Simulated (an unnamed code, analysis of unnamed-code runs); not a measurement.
# S_Sn in monolayer SnS: energy, spin and levels, part 3 of 3

We look for the structure, spin, formation energy and gap states of neutral S_Sn in monolayer SnS. Model: a cell of 36 host atoms with 1 Sn taken out and 1 S put in.

unnamed code; plane-wave PAW DFT, PBE and HSE06; supercells relaxed in a periodic cell with vacuum, the primitive cell and the final single points with the Coulomb interaction cut along the normal.

So far, gap on the k-mesh (eV): step 4 (band edges against the vacuum level) 1.80.

## 6. Energies and states on the vacuum scale

Level of this step: plane-wave PAW DFT, PBE, Coulomb cut-off along the normal; single point of a defect in a monolayer on the structure relaxed with PBE (unnamed code).

Single points with the cut-off give energies without the images along the normal, and levels against the vacuum; the images in the plane remain.

The cell differs from the one that the last finished run ended in (c 17.000 → 33.000 Å).

File q0.point.pbe/input.yaml:

```yaml
crystal:
  lattice:
    - [12.96173691, 0.0, 0.0]
    - [0.0, 12.21947589, 0.0]
    - [0.0, 0.0, 33.0]
  atoms:
    - { symbol: Sn, position: [0.00380796, -0.0017791, 0.45647905] }
    - { symbol: Sn, position: [0.1570694, 0.16880071, 0.54204446] }
[... 4 atom lines left out ...]
    - { symbol: S, position: [0.29193245, 0.33741343, 0.53684888] }
[... 3 atom lines left out ...]
    - { symbol: S, position: [0.30274379, 0.6672073, 0.54136107] }
[... 6 atom lines left out ...]
    - { symbol: S, position: [0.53827778, 0.44968566, 0.53526578] }
    - { symbol: S, position: [0.64389747, 0.31725501, 0.5337798] }
    - { symbol: S, position: [0.49252906, 0.48059048, 0.4761777] }
[... 2 atom lines left out ...]
    - { symbol: S, position: [0.65423958, 0.68968517, 0.53782361] }
[... 12 atom lines left out ...]
    - { symbol: S, position: [0.80225799, 0.84392516, 0.46181175] }
  periodic: [true, true, false]
basis:
  ecutwfc: 420
  xc_grid: 2
hamiltonian:
  xc: pbe
kpoints:
  mp_grid: { grid: [1, 1, 1] }
scf:
  occupations: { method: fermi_dirac, width: 0.01 }
  max_iter: 60
output:
  forces: true
  eigenvalues: true
  eigenstates: { localisation: true }
  populations: true
  band_densities: [{ bands: [v1, v1] }, { bands: [c1, c1] }]
  write_density: true
  write_potential: true
  volumetric_format: npy
checkpoint:
  write: "../q0.point.pbe.run"
  compress: false
  write_wavefunctions: false
  write_every: 100000
```

Command:

```
dft run input.yaml --threads 4 --pin off --max-ram 10362MiB --backend cpu --events-out ev --progress --plain --runs-dir out
```

Numbers of over 12 decimals in the logs are rounded to 6 here.

Output:

```text
[...]
Crystal: 36 atoms, lattice volume = 5226.726 Å³
Basis set: ecut = 420 eV, 102157 PW (Γ), exchange–correlation on 180×180×450 points (8 copies of the dense FFT grid, shifted against one another)
Bands: 212, of which v1, the nominal top of the filled ones, is band 176 counted from 1 (175 counted from 0)
Symmetry: 1 space group operations
[...]
k-points: 1
[...]
SCF iter   1: F=—  HF=-119564.042754 eV  |F-HF|=—  |Δ(HF+E_count)|=         —  Δρ=1.04e-3  dr2=1.25e-1  ethr=1.77e-3  ⟨swp⟩=11.0  Hψ=1070  notcnv=0  defer=23
[...]
SCF iter  10: F=-119564.020751 eV  HF=-119564.020751 eV  |F-HF|=1.04e-7  |Δ(HF+E_count)|=   5.76e-8  Δρ=1.27e-6  dr2=8.07e-8  ethr=2.84e-11  ⟨swp⟩=31.0  Hψ=2666  notcnv=0
SCF 1 converged in 10 iterations: F = -119564.020751 eV  dr2 = 8.07e-8
[...]
SCF converged after 10 iterations
Free energy (F): -119564.020751 eV
[...]
Internal energy: -119564.020751 eV  (E = F + TS)
E sigma→0 (E₀):  -119564.020751 eV
Fermi energy:    -3.916681 eV
[...]
--- Forces (eV/Å), atoms counted from 1 ---
  atom   1  Sn     0.00251838     0.00184382     0.00572188
  atom   2  Sn    -0.00721810     0.00193784     0.00257911
  [... 4 atoms left out ...]
  atom   7  S      0.00062949    -0.00317463    -0.00109764
  [... 3 atoms left out ...]
  atom  11  S      0.00043178     0.00008706    -0.00426485
  [... 5 atoms left out ...]
  atom  17  Sn    -0.00267674     0.00632940    -0.00515734
  atom  18  S     -0.00305872     0.00499829    -0.00741221
  atom  19  S      0.00274284     0.00227512     0.00076750
  atom  20  S      0.00679229    -0.00549677     0.00581603
  atom  21  Sn     0.00073240    -0.00194559    -0.00461787
  atom  22  Sn     0.00700224    -0.00227851     0.00267394
  atom  23  S     -0.00674536    -0.00387586    -0.00166700
  [... 9 atoms left out ...]
  atom  33  Sn     0.00887720     0.00561089     0.00267390
  [... 3 atoms left out ...]
  max |Σ_I F_I| component: 1.28e-4 eV/Å
--- Band table (eV) ---
[...]
° read free of the cell's end (the report's vacuum.weakly_bound_levels)
--- Löwdin populations: 36 sites ---
  site symbol       q [e]
     0     Sn     13.5125
     1     Sn     13.5302
  [... 4 atoms left out ...]
     6      S      6.3917
  [... 3 atoms left out ...]
    10      S      6.4058
  [... 5 atoms left out ...]
    16     Sn     13.5516
    17      S      5.8924
    18      S      6.1498
    19      S      6.1777
    20     Sn     13.5129
    21     Sn     13.5142
    22      S      6.4066
  [... 9 atoms left out ...]
    32     Sn     13.5275
  [... 3 atoms left out ...]
  spilling = 0.004079 (of n_electrons = 352.000000)
--- Band densities, each state counted as filled ---
  window                                       electrons  max residual (eV)  cut levels
  bands: [v1, v1]                               2.000000             2.7e-9           0
  bands: [c1, c1]                               2.000000             1.8e-4           0
```

It took 51 s on 4 threads of Arm Neoverse V1, shared host; peak memory 3.9 GiB; 3.2 min of CPU time.

With the cut-off the largest force on the relaxed structure is 0.011 eV/Å, so the structure stays at rest.

States next to the filling edge at the first k-point, on the run's own zero (eigenstates.tsv). The participation number counts the atoms that a state is spread over, of 36; bands count from 0.

```
spin  band  energy (eV)  occupation  participation  largest share on  share
both   170       -5.116        2.00           24.0               S16   0.07
both   171       -5.072        2.00           25.6                S4   0.08
both   172       -5.041        2.00           23.0              Sn26   0.09
both   173       -4.895        2.00           19.1               S23   0.12
both   174       -4.780        2.00           22.9               S27   0.10
both   175       -4.568        2.00           17.1               S18   0.15
both   176       -3.266        0.00           11.5               S18   0.16
both   177       -3.021        0.00           19.7              Sn29   0.15
both   178       -2.946        0.00           29.4              Sn29   0.07
both   179       -2.779        0.00           28.1              Sn33   0.07
both   180       -2.654        0.00           26.7               Sn9   0.08
```

Under PBE at the zone centre alone, the highest filled state is spread over 17 of 36 atoms, and the lowest empty one, 1.30 eV above it, is spread over 12 of 36 atoms.

Valence electrons by atom (Löwdin), nearest atoms first, with the excess over far atoms of the same element, which can also hold differences between inequivalent host sites (the log counts sites from 0):

```
atom  distance from the centre (Å)  electrons  excess
 S18                          0.85      5.892  -0.512
 S20                          2.15      6.178  -0.227
 S19                          2.96      6.150  -0.255
 S23                          3.10      6.407   0.002
 S11                          3.23      6.406   0.001
  S7                          3.30      6.392  -0.013
Sn21                          3.99     13.513  -0.011
Sn17                          4.00     13.552   0.027
```

Smooth density of the highest filled band in the ca plane at fractional y = 0.500, through the centre, with atoms of Sn and S within 0.45 Å of it.

Values in units of 1e-2 Å⁻³, 13 rows by 16 columns, each cell a mean:
```
0.0 0.0 0.0 0.0 0.0 0.0 0.0 0.0 0.0 0.0 0.0 0.0 0.0 0.0 0.0 0.0
0.0 0.0 0.0 0.0 0.2 1.0 0.1 0.1 0.2 0.1 0.0 0.0 0.0 0.0 0.0 0.0
0.0 0.0 0.0 0.0 0.2 0.6 0.1 0.0 0.0 0.1 0.0 0.0 0.0 0.0 0.0 0.0
0.0 0.0 0.0 0.0 0.1 0.4 0.1 0.1 0.1 0.0 0.0 0.0 0.0 0.0 0.0 0.0
0.0 0.0 0.0 0.0 0.0 0.0 0.1 1.0 0.9 0.1 0.0 0.0 0.0 0.0 0.0 0.0
0.0 0.0 0.0 0.0 0.1 0.5 0.3 6.5 5.4 0.2 0.0 0.0 0.0 0.0 0.0 0.0
0.0 0.0 0.0 0.0 0.0 0.5 0.2 0.5 0.4 0.0 0.0 0.0 0.0 0.0 0.0 0.0
0.0 0.0 0.0 0.0 0.0 0.3 0.3 0.0 0.1 0.0 0.0 0.0 0.0 0.0 0.0 0.0
0.0 0.0 0.0 0.0 0.0 0.1 0.1 0.0 0.0 0.0 0.0 0.0 0.0 0.0 0.0 0.0
0.0 0.0 0.0 0.0 0.0 0.1 0.0 0.0 0.0 0.1 0.0 0.0 0.0 0.0 0.0 0.0
0.0 0.0 0.0 0.0 0.2 1.0 0.2 0.1 0.0 0.7 0.1 0.0 0.0 0.0 0.0 0.0
0.0 0.0 0.0 0.0 0.0 0.5 0.2 0.3 0.9 0.9 0.1 0.0 0.0 0.0 0.0 0.0
0.0 0.0 0.0 0.0 0.0 0.3 0.1 0.1 0.3 0.2 0.0 0.0 0.0 0.0 0.0 0.0
```
Columns run along c (16.0 Å, from fractional 0.30 to 0.78 of the cell), rows up along a (13.0 Å). Atoms in or near the plane, at fractional coordinates: Sn at (0.54, 0.16), S at (0.46, 0.13), S at (0.48, 0.49), Sn at (0.54, 0.82), S at (0.46, 0.80).

Smooth density of the lowest empty band in the ca plane at fractional y = 0.500, through the centre, with atoms of Sn and S within 0.45 Å of it.

Ten steps, logarithmic in the rise over the least value, from '0' (0.000 Å⁻³) to '9' (0.066 Å⁻³), each cell a mean:
```
00000000000111000000001110000000000000000000
00000000000000000000012221100000000000000000
00000000000000121000001222100000000000000000
00000000000002443100012111100000000000000000
00000000000002222002222000000000000000000000
00000000000000000012332100000000000000000000
00000000000000000012222000000000000000000000
00000000000000000012321000000000000000000000
00000000000000000024553001100000000000000000
00000000000000001036774133211000000000000000
00000000011122114534656765321000000000000000
00000000012345645987689986421000000000000000
00000000112457874998788875321000000000000000
00000000123456762676666543211000000000000000
00000000113456653122222222110000000000000000
00000000012345554210000111000000000000000000
00000000011234443221000000000000000000000000
00000000000112222211000000000000000000000000
00000000000001111111100001000000000000000000
00000000000001111111101000000000000000000000
00000000000001100001101000000000000000000000
00000000000001100000000000000000000000000000
00000000000011100000000000000000000000000000
00000000000111100000000000000000000000000000
```
Columns run along c (16.0 Å, from fractional 0.30 to 0.78 of the cell), rows up along a (13.0 Å). Atoms in or near the plane, at fractional coordinates: Sn at (0.54, 0.16), S at (0.46, 0.13), S at (0.48, 0.49), Sn at (0.54, 0.82), S at (0.46, 0.80).

Electrostatic potential energy in the ca plane at fractional y = 0.500, through the centre, with atoms of Sn and S within 0.45 Å of it. With pseudopotentials it is smooth inside the atoms' cores, unlike the true potential.

Ten even steps from '0' (-26 eV) to '9' (0 eV), each cell a mean:
```
99999999999999999999999999999999999999999999
99999999999999999998877789999999999999999999
99999999999998778887322257999999999999999999
99999999999973001673289625899999999999999999
99999999999950000363299725899999999999999999
99999999999972001686323247999999999999999999
99999999999998667898877789999999999999999999
99999999999999999999999999999999999999999999
99999999999999999999999999999999999999999999
99999999999999998998766899999999999999999999
99999999999999743466200489999999999999999999
99999999999997200015200489999999999999999999
99999999999997200026766899999999999999999999
99999999999998743478999999999999999999999999
99999999999999998999999999999999999999999999
99999999999999999999999999999999999999999999
99999999999999999999999999999999999999999999
99999999999999999999877789999999999999999999
99999999999999878887422247899999999999999999
99999999999985101675179824899999999999999999
99999999999971000165189934899999999999999999
99999999999972000477422247999999999999999999
99999999999998656899877789999999999999999999
99999999999999999999999999999999999999999999
```
Columns run along c (16.0 Å, from fractional 0.30 to 0.78 of the cell; values clipped at the 3rd and 97th percentile), rows up along a (13.0 Å). Atoms in or near the plane, at fractional coordinates: Sn at (0.54, 0.16), S at (0.46, 0.13), S at (0.48, 0.49), Sn at (0.54, 0.82), S at (0.46, 0.80).

Formation energy from total energies, with Sn (alpha-Sn (diamond)) and S (S12 rings, Pnnm; not the stable S8 form) as references:

```
total moment (μB)  formation energy (eV)
                0                   1.93
```

At the limits that the elements set: 1.07 eV (S-rich) and 2.79 eV (Sn-rich); other compounds of these elements are not counted.

## 7. The same structures under HSE06

HSE06 on the structures relaxed with PBE shows how much of the energy belongs to the functional at a fixed structure; lattice and atoms are not at rest under it. Exact exchange opens the gap and binds carriers more tightly; the cell is sampled at its zone centre alone, to afford it.

q0.point.hse06/input.yaml, as its differences from q0.point.pbe/input.yaml of step 6:

```diff
@@ -25,3 +25,3 @@
 hamiltonian:
-  xc: pbe
+  xc: hse06
 kpoints:
@@ -34,10 +34,4 @@
   eigenvalues: true
-  eigenstates: { localisation: true }
-  populations: true
-  band_densities: [{ bands: [v1, v1] }, { bands: [c1, c1] }]
-  write_density: true
-  write_potential: true
-  volumetric_format: npy
 checkpoint:
-  write: "../q0.point.pbe.run"
+  write: "../q0.point.hse06.run"
   compress: false
```

Output:

```text
[...]
Crystal: 36 atoms, lattice volume = 5226.726 Å³
Basis set: ecut = 420 eV, 102157 PW (Γ), exchange–correlation on 180×180×450 points (8 copies of the dense FFT grid, shifted against one another)
Bands: 212, of which v1, the nominal top of the filled ones, is band 176 counted from 1 (175 counted from 0)
Symmetry: 1 space group operations
[...]
k-points: 1
[...]
SCF iter   1: F=—  HF=-119563.985677 eV  |F-HF|=—  |Δ(HF+E_count)|=         —  Δρ=1.14e-3  dr2=1.44e-1  ethr=1.77e-3  ⟨swp⟩=20.0  Hψ=1031  notcnv=1
[...]
SCF iter   7: F=-119564.006537 eV  HF=-119564.006473 eV  |F-HF|=6.39e-5  |Δ(HF+E_count)|=   2.93e-4  Δρ=3.52e-5  dr2=8.02e-5  ethr=8.70e-8  ⟨swp⟩=4.0  Hψ=564  notcnv=0
SCF 1 stopped early in 7 iterations: F = -119564.006537 eV  dr2 = 8.02e-5
[...]
Internal energy: -119642.189901 eV  (E = F + TS)
E sigma→0 (E₀):  -119642.189901 eV
Fermi energy:    -3.996756 eV
[...]
--- Forces (eV/Å), atoms counted from 1 ---
  atom   1  Sn     0.06068791     0.06157878     0.21812948
  atom   2  Sn     0.08829912     0.02458213    -0.16927564
  [... 4 atoms left out ...]
  atom   7  S     -0.13952367     0.00344220    -0.27620091
  [... 3 atoms left out ...]
  atom  11  S     -0.13679505     0.03539828    -0.30657620
  [... 5 atoms left out ...]
  atom  17  Sn     0.11543025    -0.05204003     0.21500646
  atom  18  S      0.12874625    -0.23571466    -0.27288072
  atom  19  S     -0.30636135     0.25583757    -0.26477309
  atom  20  S      0.09109844    -0.15228126     0.32926808
  atom  21  Sn     0.01842923     0.11373736     0.19965968
  atom  22  Sn     0.14364483     0.00550151    -0.16612724
  atom  23  S      0.03519324     0.17911847    -0.28343611
  [... 9 atoms left out ...]
  atom  33  Sn     0.10517260     0.03453547     0.20461486
  [... 3 atoms left out ...]
  max |Σ_I F_I| component: 3.36e-4 eV/Å
--- Band table (eV) ---
[...]
the weakly bound empty levels are not read free of the cell's end (exact_exchange)
[key lines of the parts left out:]
Free energy (F): -119642.189901 eV
```

The job ended after 8.7 min (4 threads; peak memory 7.9 GiB; 34 min of CPU time).

Formation energy from total energies, with Sn (alpha-Sn (diamond)) and S (S12 rings, Pnnm; not the stable S8 form) as references:

```
total moment (μB)  formation energy (eV)
                0                   1.69
```

At the limits that the elements set: 0.87 eV (S-rich) and 2.52 eV (Sn-rich); other compounds of these elements are not counted.

Against PBE the formation energy goes from 1.93 to 1.69 eV.

## 8. What came out

| Item | Value |
| --- | --- |
| valence top of the perfect sheet below vacuum | 4.73 eV |
| gap of the perfect sheet (PBE), on this mesh alone | 1.80 eV |
| largest displacement, common shift taken out | 0.84 Å |
| atoms nearest to the centre | S 0.85, S 2.15, S 2.96, S 3.10, S 3.23, S 3.30 Å |
| formation energy, elements as references (PBE) | 1.93 eV |
| formation energy, elements as references (HSE06) | 1.69 eV |
| moment of the lowest state among those obtained | 0 μB |
| levels over 0.1 eV inside the gap, on about a quarter of the atoms or fewer | 0 |
| further levels over 0.1 eV inside the gap, spread wider | 2 |

Under PBE the neutral defect costs 1.93 eV against the perfect sheet and the elements' reference phases, without spin polarisation, the only state obtained. At the first k-point no level inside the gap and clear of its edges is confined to about a quarter of the atoms or fewer. 2 more levels lie inside the gap, spread over more atoms. Across PBE and HSE06 the formation energy spans 0.24 eV on one structure. Keep in mind: the images lie 12.2 Å apart in the plane; Kohn–Sham levels are not transition levels, and excitons, strong in sheets, are left out; a free-standing sheet, no substrate.

[Logs are printed without paths, hosts, clocks, repeated set-up lines and the standing remarks that a program may print on its own settings, such as how far it seeks lower states.]

[Hosts, paths, dates, database ids (printed as entryN), source tags and the programs' standing remarks are cut or masked in the printed files.]

[Maps of the electrostatic potential energy from the unnamed code leave out the sawtooth potential of an applied field or a dipole correction, so their vacuum need not be flat.]
